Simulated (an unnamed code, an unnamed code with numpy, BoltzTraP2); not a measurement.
# Band extrema and thermoelectric coefficients of MnBr2, part 3 of 4

Aim: where do the bands of MnBr2 have their extrema, how heavy are electrons and holes, and what Seebeck coefficient follows?

unnamed code; DFT LDA, scalar-relativistic, plane waves, PAW.

So far, gap on the ground-state mesh (eV): step 2 (a first look on a coarse mesh) 1.16; step 3 (relaxing the structure) 0.740. The relaxed cell has a = 3.739, c = 18.303 Å (conventional setting).

### Step 6. Bands over the whole zone

A mesh of 18×18×18 points at fixed density shows where the extrema lie and feeds the interpolation.

Contents of input.yaml:

```yaml
crystal:
  lattice:
    - [1.8693144931, 1.0792492258, 6.101054349]
    - [-1.8693144931, 1.0792492258, 6.101054349]
    - [0.0, -2.1584984516, 6.101054349]
  atoms:
    - { symbol: Mn, position: [1.0, 0.0, 0.0], spin: 4.74 }
    - { symbol: Br, position: [0.7479081737, 0.7479081737, 0.7479081737], spin: 0.15 }
    - { symbol: Br, position: [0.2520918263, 0.2520918263, 0.2520918263], spin: 0.15 }
kpoints:
  mp_grid: { grid: [9, 9, 9] }
  band_path:
    path:
      - [[0.0, 0.0, 0.0], [0.5, 0.5, 0.5], [0.81247198, 0.18752802, 0.5]]
      - [[0.5, -0.18752802, 0.18752802], [0.5, 0.0, 0.0], [0.0, 0.0, 0.0], [0.34376401, -0.34376401, 0.0]]
      - [[0.65623599, 0.0, 0.34376401], [0.5, 0.0, 0.5], [0.0, 0.0, 0.0]]
    npoints: 8
hamiltonian:
  xc: lda
scf:
  occupations: { method: gaussian, width: 0.01 }
  n_extra_bands: 9
output:
  eigenvalues: true
  populations: true
  boltztrap: { nscf_kmesh: [18, 18, 18] }
magnetization:
  spin_polarized: true
checkpoint:
  read: start.run
  write: ck
  compress: false
  write_wavefunctions: false
  write_every: 100000
```

Launch:

```
$ dft run input.yaml --threads 2 --pin off --max-ram 5120MiB --backend cpu --events-out ev --progress --plain --runs-dir out
```

Numbers of over 12 decimals in the logs are rounded to 6 here.

The program printed:

```text
[...]
Crystal: 3 atoms, lattice volume = 73.852 Å³
Basis set: ecut = 420 eV, 1443 PW (Γ), FFT grids on a1−a3, a2−a3, a3
Bands: 24, of which v1, the nominal top of the filled ones, is band 15 counted from 1 (14 counted from 0)
Symmetry: 12 space group operations
[...]
k-points: 85 of 729
[...]
Stability of the state it starts from, as read at its close in the collinear treatment: not read negative (Ritz values of 1 − χ₀K, real part plus size of imaginary part, from 0.80 to 1.6, by its mixing steps under the symmetry group of the SCF that read it); its run was given moments
[...]
SCF iter   2: F=-9230.563418 eV  HF=-9230.563418 eV  |F-HF|=2.55e-10  |Δ(HF+E_count)|=   6.29e-8  Δρ=4.27e-7 (↑4.27e-7 ↓2.04e-7)  dr2=2.87e-10  dr2_m=4.27e-11  M=5.000 μB ∫|m|=5.001 μB  ethr=1.87e-12  ⟨swp⟩=6.4  Hψ=16904  notcnv=0
SCF 1 converged in 2 iterations: F = -9230.563418 eV  dr2 = 2.87e-10
[...]
NSCF: frozen V_eff on 59 k-points
[...]
SCF converged after 2 iterations
Magnetization: 5.0000 μB (17.0000 up, 12.0000 down)
Absolute magnetization: 5.0000 μB (∫|ρ↑−ρ↓|, with the PAW one-centre terms)
[...]
Per-site moments (μB) at R_I (Å): [(4.308481, 1.081208), (0.133756, 1.081208), (0.133756, 1.081208)]
Free energy (F): -9230.563418 eV
[...]
Internal energy: -9230.563418 eV  (E = F + TS)
E sigma→0 (E₀):  -9230.563418 eV
Fermi energy:    6.291955 eV
[...]
--- Band table (eV; the first three rows and the last of 170) ---
  k-point 0 ↑: bands = [... 11 lower, 3.8114, 4.1327, 4.1327, 4.2679, 5.8247, 5.8247, 8.5716, 10.0763, ... 5 higher]
  k-point 1 ↑: bands = [... 11 lower, 3.6453, 4.0622, 4.2194, 4.2238, 5.5612, 5.7473, 9.2094, 10.6782, ... 5 higher]
  k-point 2 ↑: bands = [... 11 lower, 3.5214, 3.6608, 4.1814, 4.2225, 5.3462, 5.6296, 10.3552, 11.1877, ... 5 higher]
  k-point 84 ↓: bands = [... 11 lower, 4.0357, 7.0983, 7.2515, 7.4541, 8.2474, 8.4931, 11.2892, 11.4037, ... 5 higher]
--- Löwdin populations: 3 sites ---
  site symbol       q [e]    m [muB]
     0     Mn     14.0335     4.5432
     1     Br      7.3962     0.2089
     2     Br      7.3962     0.2089
  spilling = 0.006005 (of n_electrons = 29.000000)
```

The job ended after 35 s (2 threads of Arm Neoverse V2, shared host; peak memory 1 GiB; 70 s of CPU time).

Electronic bands along the path, in eV, zero at the Fermi level of the run; # counts the bands kept:

```csv
point,up #7,up #8,up #9,up #10,down #7,down #8,down #9,down #10
Γ,-2.16,-2.02,-0.47,-0.47,0.83,0.83,1.05,2.17
halfway,-2.23,-2.23,-0.42,-0.42,0.83,0.83,1.02,2.20
T,-2.30,-2.30,-0.37,-0.37,0.84,0.84,0.98,2.23
halfway,-2.23,-2.01,-1.13,-0.72,0.91,0.96,1.46,1.89
H2,-2.30,-2.26,-0.99,-0.85,1.07,1.26,1.36,2.07
jump to H0,-2.30,-2.26,-0.99,-0.85,1.07,1.26,1.36,2.07
halfway,-2.39,-2.24,-1.01,-0.85,0.95,1.36,1.38,1.95
L,-2.53,-2.35,-0.91,-0.68,0.54,1.37,1.44,2.17
halfway,-2.11,-2.10,-0.96,-0.68,0.71,1.24,1.37,1.95
Γ,-2.16,-2.02,-0.47,-0.47,0.83,0.83,1.05,2.17
halfway,-2.26,-1.99,-1.12,-0.54,0.97,1.12,1.43,1.78
S0,-2.28,-2.27,-0.99,-0.87,1.08,1.30,1.34,2.05
jump to S2,-2.28,-2.27,-0.99,-0.87,1.08,1.30,1.34,2.05
halfway,-2.44,-2.33,-0.80,-0.57,0.69,1.35,1.39,2.16
F,-2.53,-2.37,-0.45,-0.40,0.35,1.38,1.45,2.34
halfway,-2.21,-2.15,-0.71,-0.60,0.69,1.22,1.31,2.10
Γ,-2.16,-2.02,-0.47,-0.47,0.83,0.83,1.05,2.17
```

No band crosses the Fermi level on this path.

### Step 7. Effective masses

The curvature is taken from levels at small steps around each extremum, in 13 directions and at two step lengths.

input.yaml, the sections that differ from step 6:

```yaml
kpoints:
  mp_grid: { grid: [9, 9, 9] }
output:
  eigenvalues: true
  populations: true
  eigenstates:
    kpoints:
      - [0.0, -0.5, -0.5]
      - [0.002380085, -0.502380085, -0.5]
      - [0.001374143, -0.498625857, -0.502748286]
      - [0.007768104, -0.492231896, -0.492231896]
      - [0.00265464, -0.500711309, -0.501943331]
      - [0.000711309, -0.50265464, -0.498056669]
      - [0.007175853, -0.496190096, -0.494507121]
      - [-0.003809904, -0.507175853, -0.505492879]
      [... 151 more points cut here ...]
# crystal, hamiltonian, scf, magnetization, checkpoint: as in step 6
```

The program printed:

```text
[...]
Crystal: 3 atoms, lattice volume = 73.852 Å³
Basis set: ecut = 420 eV, 1443 PW (Γ), FFT grids on a1−a3, a2−a3, a3
Bands: 24, of which v1, the nominal top of the filled ones, is band 15 counted from 1 (14 counted from 0)
Symmetry: 12 space group operations
[...]
k-points: 85 of 729
[...]
SCF iter   2: F=-9230.563418 eV  HF=-9230.563418 eV  |F-HF|=2.55e-10  |Δ(HF+E_count)|=   6.29e-8  Δρ=4.27e-7 (↑4.27e-7 ↓2.04e-7)  dr2=2.87e-10  dr2_m=4.27e-11  M=5.000 μB ∫|m|=5.001 μB  ethr=1.87e-12  ⟨swp⟩=6.4  Hψ=16904  notcnv=0
SCF 1 converged in 2 iterations: F = -9230.563418 eV  dr2 = 2.87e-10
[...]
SCF converged after 2 iterations
Magnetization: 5.0000 μB (17.0000 up, 12.0000 down)
Absolute magnetization: 5.0000 μB (∫|ρ↑−ρ↓|, with the PAW one-centre terms)
[...]
Per-site moments (μB) at R_I (Å): [(4.308481, 1.081208), (0.133756, 1.081208), (0.133756, 1.081208)]
Free energy (F): -9230.563418 eV
[...]
Internal energy: -9230.563418 eV  (E = F + TS)
E sigma→0 (E₀):  -9230.563418 eV
Fermi energy:    6.291955 eV
[...]
--- Band table (eV; the first three rows and the last of 170) ---
  k-point 0 ↑: bands = [... 11 lower, 3.8114, 4.1327, 4.1327, 4.2679, 5.8247, 5.8247, 8.5716, 10.0763, ... 5 higher]
  k-point 1 ↑: bands = [... 11 lower, 3.6453, 4.0622, 4.2194, 4.2238, 5.5612, 5.7473, 9.2094, 10.6782, ... 5 higher]
  k-point 2 ↑: bands = [... 11 lower, 3.5214, 3.6608, 4.1814, 4.2225, 5.3462, 5.6296, 10.3552, 11.1877, ... 5 higher]
  k-point 84 ↓: bands = [... 11 lower, 4.0357, 7.0983, 7.2515, 7.4541, 8.2474, 8.4931, 11.2892, 11.4037, ... 5 higher]
--- Löwdin populations: 3 sites ---
  site symbol       q [e]    m [muB]
     0     Mn     14.0335     4.5432
     1     Br      7.3962     0.2089
     2     Br      7.3962     0.2089
  spilling = 0.006005 (of n_electrons = 29.000000)
```

It took 13 s on 2 threads; peak memory 0.48 GiB.

This step gave:

* gap: 0.7224 eV
* least direct gap at the extrema: 0.7516 eV

Principal masses from central differences at 0.008 and 0.03 1/Å; none where several bands meet, where no mass tensor could be fitted or where the gap at the point is too small for a parabola. Band extrema:

| band | point | k1 | k2 | k3 | valleys in the zone | degeneracy | E - E_VBM (eV) | direct gap there (eV) | m1 (m_e) | m2 (m_e) | m3 (m_e) | DOS mass of one valley (m_e) | conductivity mass (m_e) | non-parabolicity (1/eV) |
| --- | --- | --- | --- | --- | --- | --- | --- | --- | --- | --- | --- | --- | --- | --- |
| conduction | F | 0 | -0.5 | -0.5 | 3 | 1 | 0.7224 | 0.7516 | 0.566 | 1.3 | 4.4 | 1.48 | 1.09 | - |
| valence | T | -0.5 | -0.5 | -0.5 | 1 | 2 | 0 | 1.206 | - | - | - | - | - | - |
| valence | F | 0 | -0.5 | -0.5 | 3 | 1 | -0.0292 | 0.7516 | 0.473 | 1.56 | 4.03 | 1.44 | 0.999 | - |

Cartesian directions of the cell. Directional masses, by row:

| band | point | branch from the edge | offset from the edge (eV) | m along 100 (m_e) | m along 010 (m_e) | m along 001 (m_e) | m along 110 (m_e) | m along 101 (m_e) | m along 011 (m_e) | m along 111 (m_e) |
| --- | --- | --- | --- | --- | --- | --- | --- | --- | --- | --- |
| conduction | F | 1 | 0 | 1.27 | 0.696 | 1.86 | 1.83 | 2.33 | 1.17 | 3.34 |
| valence | T | 1 | 0 | 2.77 | 2.79 | 4.39 | 2.78 | 3.42 | 4.15 | 2.85 |
| valence | T | 2 | 0 | 0.369 | 0.369 | 4.39 | 0.369 | 0.682 | 0.658 | 0.542 |
| valence | F | 1 | 0 | 1.21 | 1.4 | 0.675 | 1.15 | 0.519 | 0.66 | 0.531 |
| valence | F | 2 | 0.0487 | 1.61 | 0.632 | 1.75 | 3.77 | 1.9 | 0.946 | 3.45 |

Band alignment, in eV, zero at the valence-band maximum:

|  | energy (eV) |
| --- | --- |
| conduction F | 0.72 |
| valence T | 0.00 |
| valence T | 0.00 |
| valence F | -0.03 |
| valence F | -0.08 |

The refined gap is 0.722 eV, 18 meV under the value on the ground-state mesh, which misses an extremum.

### Step 8. Transport from the interpolated bands

Boltzmann transport with one relaxation time: doping only moves the chemical potential, and τ drops out of the Seebeck and Hall coefficients.

This step: DFT LDA, scalar-relativistic, plane waves, PAW (unnamed code with numpy post-processing).

Numbers from this step:

```yaml
hole_density_of_states_mass_at_300_k: 3.12 m_e, all valleys
electron_density_of_states_mass_at_300_k: 2.07 m_e, all valleys; rough where light
gap_used: 0.7224 eV
```

Rigid bands, constant relaxation time; rows that the mesh does not resolve are left out; y agrees with x. Transport, by row, the first 40 of 48 rows:

| T (K) | doping (cm^-3, + holes) | mu - E_VBM (eV) | S x (uV/K) | S z (uV/K) | sigma/tau x (1/(Ω m s)) | sigma/tau z (1/(Ω m s)) | kappa_e/tau x (W/(m K s)) | kappa_e/tau z (W/(m K s)) | S² sigma/tau x (W/(m K² s)) | S² sigma/tau z (W/(m K² s)) | R_H, B along z (cm³/C) | Lorenz number (1e-8 V²/K²) | conductivity mass (m_e) | minority/majority carriers | mean S with tau ~ 1/DOS (uV/K) |
| --- | --- | --- | --- | --- | --- | --- | --- | --- | --- | --- | --- | --- | --- | --- | --- |
| 300 | -1.00e21 | 0.8719 | -75.2 | -34.4 | 2.51e19 | 6.59e18 | 1.71e14 | 3.70e13 | 1.42e11 | 7.78e9 | -0.00358 | 2.23 | 1.49 | 3.10e-16 | -27.2 |
| 300 | -3.00e20 | 0.789 | -131.1 | -105.9 | 8.19e18 | 2.97e18 | 5.29e13 | 1.53e13 | 1.41e11 | 3.33e10 | -0.0127 | 2.09 | 1.31 | 2.60e-14 | -77.9 |
| 300 | -1.00e20 | 0.7409 | -205.3 | -185 | 2.82e18 | 1.12e18 | 1.71e13 | 5.42e12 | 1.19e11 | 3.82e10 | -0.0389 | 1.96 | 1.25 | 4.90e-13 | -149.4 |
| 300 | -3.00e19 | 0.7022 | -300.8 | -282.2 | 8.58e17 | 3.50e17 | 5.03e12 | 1.64e12 | 7.76e10 | 2.78e10 | -0.13 | 1.89 | 1.23 | 7.40e-12 | -242.8 |
| 300 | -1.00e19 | 0.6715 | -393 | -374.9 | 2.87e17 | 1.18e17 | 1.67e12 | 5.47e11 | 4.43e10 | 1.66e10 | -0.392 | 1.87 | 1.22 | 7.20e-11 | -334.1 |
| 300 | -3.00e18 | 0.6396 | -495.8 | -477.9 | 8.62e16 | 3.56e16 | 4.98e11 | 1.64e11 | 2.12e10 | 8.12e9 | -1.31 | 1.86 | 1.22 | 8.30e-10 | -436.7 |
| 300 | -1.00e18 | 0.611 | -590.3 | -572.4 | 2.87e16 | 1.19e16 | 1.66e11 | 5.48e10 | 1.00e10 | 3.89e9 | -3.92 | 1.86 | 1.22 | 7.50e-9 | -531 |
| 300 | -1.00e17 | 0.5513 | -788.6 | -770.7 | 2.88e15 | 1.19e15 | 1.66e10 | 5.48e9 | 1.79e9 | 7.06e8 | -39.2 | 1.86 | 1.22 | 7.60e-7 | -729.3 |
| 300 | 1.00e17 | 0.187 | 893.5 | 922.2 | 1.84e15 | 1.31e15 | 1.30e10 | 8.55e9 | 1.47e9 | 1.11e9 | 100 | 2.31 | 1.7 | 7.60e-7 | 787.5 |
| 300 | 1.00e18 | 0.1274 | 695.2 | 723.8 | 1.84e16 | 1.31e16 | 1.30e11 | 8.55e10 | 8.87e9 | 6.86e9 | 10 | 2.31 | 1.7 | 7.60e-9 | 589.2 |
| 300 | 3.00e18 | 0.0989 | 600.7 | 629.2 | 5.51e16 | 3.93e16 | 3.89e11 | 2.56e11 | 1.99e10 | 1.56e10 | 3.34 | 2.31 | 1.7 | 8.40e-10 | 494.9 |
| 300 | 1.00e19 | 0.0674 | 497.7 | 525.6 | 1.84e17 | 1.32e17 | 1.29e12 | 8.56e11 | 4.55e10 | 3.63e10 | 1 | 2.3 | 1.7 | 7.40e-11 | 392.4 |
| 300 | 3.00e19 | 0.0382 | 405.1 | 431.5 | 5.51e17 | 3.99e17 | 3.86e12 | 2.57e12 | 9.04e10 | 7.42e10 | 0.33 | 2.29 | 1.69 | 8.00e-12 | 301.1 |
| 300 | 1.00e20 | 0.0041 | 307.6 | 329.6 | 1.84e18 | 1.37e18 | 1.26e13 | 8.63e12 | 1.74e11 | 1.49e11 | 0.0959 | 2.24 | 1.68 | 6.40e-13 | 208.3 |
| 300 | 3.00e20 | -0.0313 | 226.3 | 239.8 | 5.51e18 | 4.32e18 | 3.62e13 | 2.63e13 | 2.82e11 | 2.49e11 | 0.0297 | 2.14 | 1.65 | 5.40e-14 | 138.7 |
| 300 | 1.00e21 | -0.0806 | 147.5 | 150.7 | 1.82e19 | 1.50e19 | 1.10e14 | 8.73e13 | 3.95e11 | 3.42e11 | 0.0075 | 1.99 | 1.65 | 2.40e-15 | 89.5 |
| 600 | -1.00e21 | 0.8509 | -131.1 | -71.3 | 2.36e19 | 5.21e18 | 2.69e14 | 4.19e13 | 4.05e11 | 2.65e10 | -0.0035 | 1.84 | 1.62 | 4.30e-8 | -71.6 |
| 600 | -3.00e20 | 0.7524 | -213.9 | -163.4 | 7.57e18 | 2.18e18 | 8.55e13 | 1.53e13 | 3.46e11 | 5.83e10 | -0.0123 | 1.79 | 1.46 | 9.60e-7 | -145.6 |
| 600 | -1.00e20 | 0.6834 | -300.5 | -253.8 | 2.58e18 | 8.05e17 | 2.89e13 | 5.44e12 | 2.33e11 | 5.18e10 | -0.0374 | 1.76 | 1.42 | 1.10e-5 | -230.3 |
| 600 | -3.00e19 | 0.6167 | -401 | -355.5 | 7.82e17 | 2.50e17 | 8.80e12 | 1.75e12 | 1.26e11 | 3.17e10 | -0.125 | 1.78 | 1.4 | 1.30e-4 | -330.2 |
| 600 | -1.00e19 | 0.5586 | -493.5 | -446.7 | 2.62e17 | 8.46e16 | 3.25e12 | 8.29e11 | 6.38e10 | 1.69e10 | -0.375 | 2.01 | 1.39 | 0.0012 | -423.3 |
| 600 | -3.00e18 | 0.4965 | -582.6 | -517.4 | 8.02e16 | 2.63e16 | 2.05e12 | 1.06e12 | 2.72e10 | 7.04e9 | -1.2 | 4.6 | 1.38 | 0.013 | -521.1 |
| 600 | -1.00e18 | 0.4444 | -580.2 | -408.6 | 3.10e16 | 1.10e16 | 3.35e12 | 2.20e12 | 1.04e10 | 1.83e9 | -2.73 | 20.3 | - | 0.1 | -576.3 |
| 600 | -1.00e17 | 0.3923 | -217.5 | 174.2 | 1.59e16 | 7.69e15 | 6.05e12 | 3.09e12 | 7.52e8 | 2.34e8 | -1.52 | 64.1 | - | 0.75 | -463.5 |
| 600 | 1.00e17 | 0.3777 | -17.6 | 365.4 | 1.50e16 | 8.23e15 | 6.39e12 | 2.90e12 | 4640000 | 1.10e9 | 0.401 | 68.3 | - | 0.75 | -352.3 |
| 600 | 1.00e18 | 0.3256 | 565.1 | 698.1 | 2.21e16 | 1.64e16 | 4.44e12 | 1.56e12 | 7.05e9 | 7.98e9 | 4.35 | 28.8 | - | 0.1 | 268.2 |
| 600 | 3.00e18 | 0.2736 | 666.5 | 692.6 | 5.34e16 | 4.25e16 | 2.23e12 | 9.04e11 | 2.37e10 | 2.04e10 | 2.27 | 5.99 | 1.72 | 0.013 | 549.8 |
| 600 | 1.00e19 | 0.2118 | 594.2 | 602 | 1.73e17 | 1.39e17 | 2.08e12 | 1.33e12 | 6.09e10 | 5.04e10 | 0.725 | 1.89 | 1.75 | 0.0012 | 520.1 |
| 600 | 3.00e19 | 0.1547 | 502.6 | 508.6 | 5.16e17 | 4.16e17 | 4.77e12 | 3.55e12 | 1.30e11 | 1.08e11 | 0.242 | 1.5 | 1.75 | 1.40e-4 | 433.3 |
| 600 | 1.00e20 | 0.0911 | 399.9 | 405.2 | 1.72e18 | 1.39e18 | 1.52e13 | 1.16e13 | 2.75e11 | 2.28e11 | 0.072 | 1.46 | 1.75 | 1.20e-5 | 333.4 |
| 600 | 3.00e20 | 0.0306 | 307.1 | 311.2 | 5.12e18 | 4.17e18 | 4.48e13 | 3.48e13 | 4.83e11 | 4.04e11 | 0.0233 | 1.44 | 1.76 | 1.20e-6 | 246.5 |
| 600 | 1.00e21 | -0.0438 | 207.8 | 209.4 | 1.68e19 | 1.38e19 | 1.43e14 | 1.14e14 | 7.24e11 | 6.06e11 | 0.00641 | 1.41 | 1.79 | 8.80e-8 | 163.2 |
| 900 | -1.00e21 | 0.818 | -166.9 | -102 | 2.15e19 | 4.05e18 | 2.94e14 | 3.86e13 | 5.99e11 | 4.22e10 | -0.00348 | 1.48 | 1.8 | 3.40e-5 | -107.5 |
| 900 | -3.00e20 | 0.6967 | -260.6 | -198.9 | 6.86e18 | 1.59e18 | 9.78e13 | 1.57e13 | 4.66e11 | 6.28e10 | -0.012 | 1.53 | 1.66 | 5.50e-4 | -194.1 |
| 900 | -1.00e20 | 0.6031 | -347.4 | -278.9 | 2.35e18 | 5.82e17 | 4.39e13 | 1.32e13 | 2.84e11 | 4.53e10 | -0.0358 | 2.12 | 1.61 | 0.0055 | -281.3 |
| 900 | -3.00e19 | 0.5107 | -405.4 | -263.6 | 7.74e17 | 2.10e17 | 4.71e13 | 2.70e13 | 1.27e11 | 1.46e10 | -0.102 | 7.66 | - | 0.057 | -363.5 |
| 900 | -1.00e19 | 0.4469 | -321.9 | -11.6 | 3.95e17 | 1.36e17 | 7.75e13 | 4.08e13 | 4.10e10 | 18400000 | -0.142 | 23.5 | - | 0.29 | -370 |
| 900 | -3.00e18 | 0.4142 | -177.9 | 194.1 | 3.15e17 | 1.35e17 | 9.49e13 | 4.14e13 | 9.98e9 | 5.08e9 | -0.0921 | 33.6 | - | 0.68 | -317.2 |
| 900 | -1.00e18 | 0.4041 | -118.2 | 254.2 | 3.02e17 | 1.39e17 | 9.86e13 | 4.02e13 | 4.22e9 | 8.99e9 | -0.0607 | 35.5 | - | 0.88 | -288 |
| 900 | -1.00e17 | 0.3995 | -89.3 | 279.8 | 2.98e17 | 1.42e17 | 9.99e13 | 3.95e13 | 2.38e9 | 1.11e10 | -0.0443 | 36 | - | 0.99 | -272.3 |

Mean of the diagonal. Table of Seebeck coefficient by p-type doping:

| p-type doping (cm^-3) | 300 K (μV/K) | 600 K (μV/K) | 900 K (μV/K) |
| --- | --- | --- | --- |
| 1.0e17 | 903 | 110 | 40 |
| 1.0e18 | 705 | 610 | 67.9 |
| 3.0e18 | 610 | 675 | 129 |
| 1.0e19 | 507 | 597 | 303 |
| 3.0e19 | 414 | 505 | 456 |
| 1.0e20 | 315 | 402 | 425 |
| 3.0e20 | 231 | 308 | 338 |
| 1.0e21 | 149 | 208 | 236 |

The density of states has structure finer than the step of the table below, so its rows give means over 0.1 eV, whole bins alone (the curve runs from -1.5 to 2.22 eV). Peaks (eV: height): -0.32: 4.10, 1.22: 3.53, 1.74: 9.04, 1.80: 12.6.

Table of density of states by energy, zero at the valence-band maximum; means over each step:

```
energy (eV)  density of states (states/eV/cell)
       -1.1                                   0
       -1.0                              0.0519
       -0.9                               0.415
       -0.8                                1.17
       -0.7                                1.94
       -0.6                                2.24
       -0.5                                2.49
       -0.4                                2.88
       -0.3                                3.55
       -0.2                                3.08
       -0.1                                2.00
        0.0                               0.184
        0.1                                   0
        0.2                                   0
        0.3                                   0
        0.4                                   0
        0.5                                   0
        0.6                                   0
        0.7                              0.0482
        0.8                               0.462
        0.9                                1.04
        1.0                                1.43
        1.1                                1.74
        1.2                                2.74
        1.3                                2.31
        1.4                                2.19
        1.5                                2.13
        1.6                                2.93
        1.7                                6.03
        1.8                                6.89
        1.9                              0.0562
        2.0                                   0
        2.1                               0.273
```

The hot, lightly doped rows show conduction by both carriers. Its onset is set by the gap, which a semilocal level does not get right.

Settings: bands on 18×18×18 points, 3248 star functions (5 a point), sums on 120×120×120; no shift of the gap.

[end of part 3 of 4]

[Launcher and loader lines and one remark on files are left out of these logs.]

[Logs are printed without paths, hosts, clocks, repeated set-up lines and the standing remarks that a program may print on its own settings, such as how far it seeks lower states.]

[Hosts, paths, dates, database ids (printed as entryN), source tags and the programs' standing remarks are cut or masked in the printed files.]
